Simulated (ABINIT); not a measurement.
## SnS (Pnma): G0W0 with ABINIT, start to end

Aim: the G0W0 gap of SnS (Pnma) on PBE, step by step.

Main program and level: ABINIT 10.8.3; PBE and many-body steps on it, plane waves.

**Experimental background.**

- Gap 1.39 eV: fundamental direct gap E0 on the Gamma-X line (zigzag direction), approximate; spectroscopic ellipsometry; 27 K; bulk crystal (single crystal, temperature-gradient growth) (“Anisotropic Behavior of Excitons in Single Crystal alpha-SnS”, 2020, arxiv:2007.03449).

- Gap 1.09 eV: fundamental indirect gap at room temperature; optical absorption; 300 K; bulk crystal (exfoliated Bridgman single crystal) (“Linear dichroism of the optical properties of SnS and SnSe van der Waals crystals”, 2024, arxiv:2409.17412).

- Gap 1.07 eV: experimental band gap of bulk SnS, quoted; ceramic (bulk SnS from earlier work) (quoted in “Enhanced Thermoelectric Performance of Tin(II) Sulfide Thin Films Prepared by Aerosol Assisted Chemical Vapor Deposition”, 2023, pmc:10131136).

- Gap 1.28 eV: direct optical gap for light polarized along zigzag (x), Gamma-X valley, Tauc plot; polarized reflection/transmission, direct Tauc plot; 300 K; bulk crystal (“Accessing valley degree of freedom in bulk Tin(II) sulfide at room temperature”, 2018, pmc:5899090).

- Gap 1.05 eV: indirect optical gap; diffuse reflectance UV-Vis spectroscopy; ceramic (sintered textured pellet) (“Topotactic anion-exchange in thermoelectric nanostructured layered tin chalcogenides with reduced selenium content”, 2018, pmc:5939836).

This is a selection; 5 further reports are not listed.

**1. Set-up**

It takes space group Pnma (No. 62, orthorhombic). Conventional cell: a = 11.200 Å, b = 3.987 Å, c = 4.334 Å, α = 90.00°, β = 90.00°, γ = 90.00°. Sn has 3 S at 2.63 to 2.67 Å nearest. Nearest to S lie 3 Sn at 2.63 to 2.67 Å. Farther neighbours and most contacts between anions are not listed.

The cell and positions come from the Crystallography Open Database and are kept as given unless a step says otherwise.

**2. Ground state**

This step: ABINIT 10.8.3; DFT, PBE, plane waves, norm-conserving pseudopotentials.

The ground-state density comes first.

run.abi

```
acell 3*1.0 Angstrom
rprim 
  11.200000000000 0.000000000000 0.000000000000
  0.000000000000 3.987000000000 0.000000000000
  0.000000000000 0.000000000000 4.334000000000
ntypat 2
znucl 50 16
natom 8
typat 1 1 1 1 2 2 2 2
xred 
  0.119400000000 0.250000000000 0.119800000000
  0.380600000000 0.750000000000 0.619800000000
  0.619400000000 0.250000000000 0.380200000000
  0.880600000000 0.750000000000 0.880200000000
  0.850800000000 0.250000000000 0.479300000000
  0.649200000000 0.750000000000 0.979300000000
  0.350800000000 0.250000000000 0.020700000000
  0.149200000000 0.750000000000 0.520700000000
pp_dirpath "pseudos"
pseudos "Sn.upf, S.upf"
ecut 38
ngkpt 2 6 6
nshiftk 1
shiftk 0 0 0
kptopt 1
chksymbreak 0
nband 64
occopt 1
tolvrs 1e-10
nstep 60
prtwf 0
optforces 0
optstress 0
indata_prefix "in"
outdata_prefix "out"
tmpdata_prefix "tmp"
```

Launch:

```sh
$ OMP_NUM_THREADS=1 mpirun -n 24 abinit run.abi > log
```

Numbers of over 12 decimals in the logs are rounded to 6 here.

The log of the run:

```text
.Version 10.8.3 of ABINIT. v10.8.2 released Aug 2026.

 Symmetries : space group Pn m a (# 62); Bravais oP (primitive ortho.)
================================================================================
 Values of the parameters that define the memory need of the present run
     intxc =       0    ionmov =       0      iscf =       7    lmnmax =       6
     lnmax =       6     mgfft =     120  mpssoang =       3    mqgrid =    5874
     natom =       8  nloc_mem =       1    nspden =       1   nspinor =       1
    nsppol =       1      nsym =       8    n1xccc =    2501    ntypat =       2
    occopt =       1   xclevel =       2
-    mband =          64        mffmem =           1         mkmem =           2
       mpw =       14674          nfft =      259200          nkpt =          32
================================================================================
  Rough estimation (10% accuracy) of disk space for files :
================================================================================

--------------------------------------------------------------------------------
------------- Echo of variables that govern the present computation ------------
--------------------------------------------------------------------------------
 -outvars: echo values of preprocessed input variables --------
            acell      1.8897261259E+00  1.8897261259E+00  1.8897261259E+00 Bohr

      chksymbreak           0
             ecut      3.80000000E+01 Hartree
-          fftalg         312

              ixc     -101130
              kpt      0.00000000E+00  0.00000000E+00  0.00000000E+00
                       5.00000000E-01  0.00000000E+00  0.00000000E+00
                       0.00000000E+00  1.66666667E-01  0.00000000E+00
                       5.00000000E-01  1.66666667E-01  0.00000000E+00
                       0.00000000E+00  3.33333333E-01  0.00000000E+00
                       5.00000000E-01  3.33333333E-01  0.00000000E+00
                       0.00000000E+00  5.00000000E-01  0.00000000E+00
                       5.00000000E-01  5.00000000E-01  0.00000000E+00
                       0.00000000E+00  0.00000000E+00  1.66666667E-01
   [... 21 further rows ...]
                       0.00000000E+00  5.00000000E-01  5.00000000E-01
                       5.00000000E-01  5.00000000E-01  5.00000000E-01
         kptrlatt        2    0    0      0    6    0      0    0    6
          kptrlen      4.23298652E+01
P           mkmem           2
            natom           8
            nband          64
            ngfft         120      45      48
             nkpt          32
            nstep          60
             nsym           8
           ntypat           2
              occ      2.000000  2.000000  2.000000  2.000000  2.000000  2.000000
                       2.000000  2.000000  2.000000  2.000000  2.000000  2.000000
                       2.000000  2.000000  2.000000  2.000000  2.000000  2.000000
                       2.000000  2.000000  2.000000  2.000000  2.000000  2.000000
                       2.000000  2.000000  2.000000  2.000000  2.000000  2.000000
                       2.000000  2.000000  2.000000  2.000000  2.000000  2.000000
                       2.000000  2.000000  2.000000  2.000000  2.000000  2.000000
                       2.000000  2.000000  2.000000  2.000000  2.000000  2.000000
                       2.000000  2.000000  2.000000  2.000000  2.000000  2.000000
                       2.000000  2.000000  0.000000  0.000000  0.000000  0.000000
                       0.000000  0.000000  0.000000  0.000000
        optforces           0
        optstress           0
            prtwf           0
            rprim      1.1200000000E+01  0.0000000000E+00  0.0000000000E+00
[...]
spgroup          62

           tolvrs      1.00000000E-10

             xred      1.1940000000E-01  2.5000000000E-01  1.1980000000E-01
[...]
znucl       50.00000   16.00000

================================================================================

 chkinp: Checking input parameters for consistency.

================================================================================
== DATASET  1 ==================================================================
-   mpi_nproc: 24, omp_nthreads: 1 (-1 if OMP is not activated)
-    --> not optimal distribution: autoparal keyword recommended in input file <--

--- !DatasetInfo
iteration_state: {dtset: 1, }
dimensions: {natom: 8, nkpt: 32, mband: 64, nsppol: 1, nspinor: 1, nspden: 1, mpw: 14674, }
cutoff_energies: {ecut:  38.0, pawecutdg:  -1.0, }
electrons: {nelect:   1.12000000E+02, charge:   0.00000000E+00, occopt:   1.00000000E+00, tsmear:   1.00000000E-02, }

 Real(R)+Recip(G) space primitive vectors, cartesian coordinates (Bohr,Bohr^-1):
 R(1)= 21.1649326  0.0000000  0.0000000  G(1)=  0.0472480  0.0000000  0.0000000
 R(2)=  0.0000000  7.5343381  0.0000000  G(2)=  0.0000000  0.1327257  0.0000000
 R(3)=  0.0000000  0.0000000  8.1900730  G(3)=  0.0000000  0.0000000  0.1220990
 Unit cell volume ucvol=  1.3060198E+03 bohr^3
 Angles (23,13,12)=  9.00000000E+01  9.00000000E+01  9.00000000E+01 degrees

 getcut: wavevector=  0.0000  0.0000  0.0000  ngfft= 120  45  48
         ecut(hartree)=     38.000   => boxcut(ratio)=   2.04318

[...]
nproj     2     2     2
  pspatm : epsatm=    9.04179067
         --- l  ekb(1:nproj) -->
[...]
pspatm: atomic psp has been read  and splines computed

   1.62859931E+04                                ecore*ucvol(ha*bohr**3)
--------------------------------------------------------------------------------

_setup2: Arith. and geom. avg. npw (full set) are   14611.625   14611.605

================================================================================

--- !BeginCycle
iteration_state: {dtset: 1, }
solver: {iscf: 7, nstep: 60, nline: 4, wfoptalg: 0, }
tolerances: {tolvrs: 1.00E-10, }

     iter   Etot(hartree)      deltaE(h)  residm     vres2
 ETOT  1  -926.64692615393    -9.266E+02 3.911E-01 7.414E+02
 ETOT  2  -930.36209346719    -3.715E+00 3.177E-02 2.634E+02
 ETOT  3  -930.39657193977    -3.448E-02 2.449E-02 2.162E+00
 ETOT  4  -930.39678943912    -2.175E-04 1.016E-02 4.850E-01
 ETOT  5  -930.39684771830    -5.828E-05 4.644E-03 3.703E-02
 ETOT  6  -930.39685568153    -7.963E-06 1.442E-03 2.166E-03
 ETOT  7  -930.39685584779    -1.663E-07 2.523E-03 6.428E-05
 ETOT  8  -930.39685585260    -4.802E-09 2.217E-03 1.772E-06
 ETOT  9  -930.39685585285    -2.516E-10 3.731E-04 1.216E-07
 ETOT 10  -930.39685585285     1.819E-12 6.465E-04 6.745E-09
 ETOT 11  -930.39685585287    -2.376E-11 1.191E-04 1.231E-09
 ETOT 12  -930.39685585286     1.432E-11 1.751E-04 3.864E-11

 At SCF step   12       vres2   =  3.86E-11 < tolvrs=  1.00E-10 =>converged.

--- !ResultsGS
iteration_state: {dtset: 1, }
comment   : Summary of ground state results
lattice_vectors:
- [ 21.1649326,   0.0000000,   0.0000000, ]
- [  0.0000000,   7.5343381,   0.0000000, ]
- [  0.0000000,   0.0000000,   8.1900730, ]
lattice_lengths: [  21.16493,    7.53434,    8.19007, ]
lattice_angles: [ 90.000,  90.000,  90.000, ] # degrees, (23, 13, 12)
lattice_volume:   1.3060198E+03
convergence: {deltae:  1.432E-11, res2:  3.864E-11, residm:  1.751E-04, diffor:  0.000E+00, }
etotal    :  -9.30396856E+02
entropy   :   0.00000000E+00
fermie    :   2.37518445E-01
cartesian_stress_tensor: null
pressure_GPa: null
xred      :
- [  1.1940E-01,   2.5000E-01,   1.1980E-01, Sn]
- [  3.8060E-01,   7.5000E-01,   6.1980E-01, Sn]
- [  6.1940E-01,   2.5000E-01,   3.8020E-01, Sn]
- [  8.8060E-01,   7.5000E-01,   8.8020E-01, Sn]
- [  8.5080E-01,   2.5000E-01,   4.7930E-01,  S]
- [  6.4920E-01,   7.5000E-01,   9.7930E-01,  S]
- [  3.5080E-01,   2.5000E-01,   2.0700E-02,  S]
- [  1.4920E-01,   7.5000E-01,   5.2070E-01,  S]
cartesian_forces: null
force_length_stats: {min: null, max: null, mean: null, }

 Integrated electronic density in atomic spheres:
 ------------------------------------------------
 Atom  Sphere_radius  Integrated_density
[...]
================================================================================

 ----iterations are completed or convergence reached----

 Mean square residual over all n,k,spin=   20.419E-08; max=  17.510E-05
 reduced coordinates (array xred) for    8 atoms
[...]
0.880600000000      0.750000000000      0.880200000000
       0.850800000000      0.250000000000      0.479300000000
       0.649200000000      0.750000000000      0.979300000000
       0.350800000000      0.250000000000      0.020700000000
       0.149200000000      0.750000000000      0.520700000000
 rms dE/dt=  0.0000E+00; max dE/dt=  0.0000E+00; dE/dt below (all hartree)
    1       0.000000000000      0.000000000000      0.000000000000
    2       0.000000000000      0.000000000000      0.000000000000
    3       0.000000000000      0.000000000000      0.000000000000
    4       0.000000000000      0.000000000000      0.000000000000
    5       0.000000000000      0.000000000000      0.000000000000
    6       0.000000000000      0.000000000000      0.000000000000
    7       0.000000000000      0.000000000000      0.000000000000
    8       0.000000000000      0.000000000000      0.000000000000

 cartesian coordinates (angstrom) at end:
    1      1.337280     0.996750     0.519213
    2      4.262720     2.990250     2.686213
    3      6.937280     0.996750     1.647787
    4      9.862720     2.990250     3.814787
    5      9.528960     0.996750     2.077286
    6      7.271040     2.990250     4.244286
    7      3.928960     0.996750     0.089714
    8      1.671040     2.990250     2.256714
 length scales=  1.889726125908  1.889726125908  1.889726125908 bohr
              =  1.000000000000  1.000000000000  1.000000000000 angstroms
 prteigrs : about to open file out_EIG
 Fermi (or HOMO) energy (hartree) =   0.23752   Average Vxc (hartree)=  -0.37072
 Eigenvalues (hartree) for nkpt=  32  k points:
 kpt#   1, nband= 64, wtk=  0.01389, kpt=  0.0000  0.0000  0.0000 (reduced coord)
  -4.51384   -4.51383   -4.51383   -4.51383   -2.88903   -2.88902   -2.88902   -2.88902
  -2.88874   -2.88874   -2.88873   -2.88873   -2.88715   -2.88715   -2.88713   -2.88712
  -0.54386   -0.54320   -0.54306   -0.54277   -0.54258   -0.54237   -0.54237   -0.54226
  -0.54217   -0.54214   -0.54205   -0.54167   -0.54152   -0.54134   -0.54057   -0.54053
  -0.54016   -0.54009   -0.53991   -0.53945   -0.26985   -0.25799   -0.22349   -0.20529
  -0.02695    0.01278    0.03493    0.06697    0.06772    0.10582    0.10951    0.11248
   0.12250    0.12396    0.15043    0.16106    0.16918    0.19561    0.21013    0.21977
   0.27390    0.34707    0.34870    0.35116    0.36259    0.37645    0.39139    0.42337
 prteigrs : prtvol=0 or 1, do not print more k-points.

--- !EnergyTerms
iteration_state     : {dtset: 1, }
comment             : Components of total free energy in Hartree
kinetic             :  3.23234406290420E+02
hartree             :  3.24086225441963E+02
xc                  : -1.20575009056154E+02
Ewald energy        : -4.84491846289142E+02
psp_core            :  1.24699433229705E+01
local_psp           : -9.67280625634510E+02
non_local_psp       : -1.78399499284031E+01
total_energy        : -9.30396855852855E+02
total_energy_eV     : -2.53173882066584E+04
band_energy         : -1.25511334361082E+02

== END DATASET(S) ==============================================================
================================================================================

 -outvars: echo values of variables after computation  --------
           etotal     -9.3039685585E+02
            nband          64
             nkpt          32
          spgroup          62
 [... the other variables as echoed above ...]

 Calculation completed.
```

Elapsed: 3.7 min, on 24 MPI ranks of Arm Neoverse N1, shared host; peak memory 3.8 GiB.

This step gave:

| Item | Value |
| --- | --- |
| total energy | -25317.3882 eV |
| gap | 0.8438 eV |
| k of the valence top | 0.5, 0, 0.5 |
| k of the conduction bottom | 0, 0.3333, 0 |
| least direct gap | 0.9799 eV |

The gap is indirect, with the least direct gap 0.14 eV higher.

[end of part 1 of 3]

[Paths, hosts, dates, memory and timing lines, banners, echoed tables and standing remarks are left out of the program output.]

[Logs are printed without paths, hosts, clocks, repeated set-up lines and the standing remarks that a program may print on its own settings, such as how far it seeks lower states.]

[Runs of the session that timed out or met a known fault of the program may be left out.]

[Hosts, paths, dates, database ids (printed as entryN), source tags and the programs' standing remarks are cut or masked in the printed files.]

[G0W0 gaps are taken among the corrected bands and points alone; a level outside them can change the order at an edge.]

[Where the unnamed code stands beside ABINIT at settings called matched, ABINIT's density can come from a denser mesh and the files from another edition; pairs whose starting gaps differed by over 0.03 eV were left out, so agreement reads better than it is.]
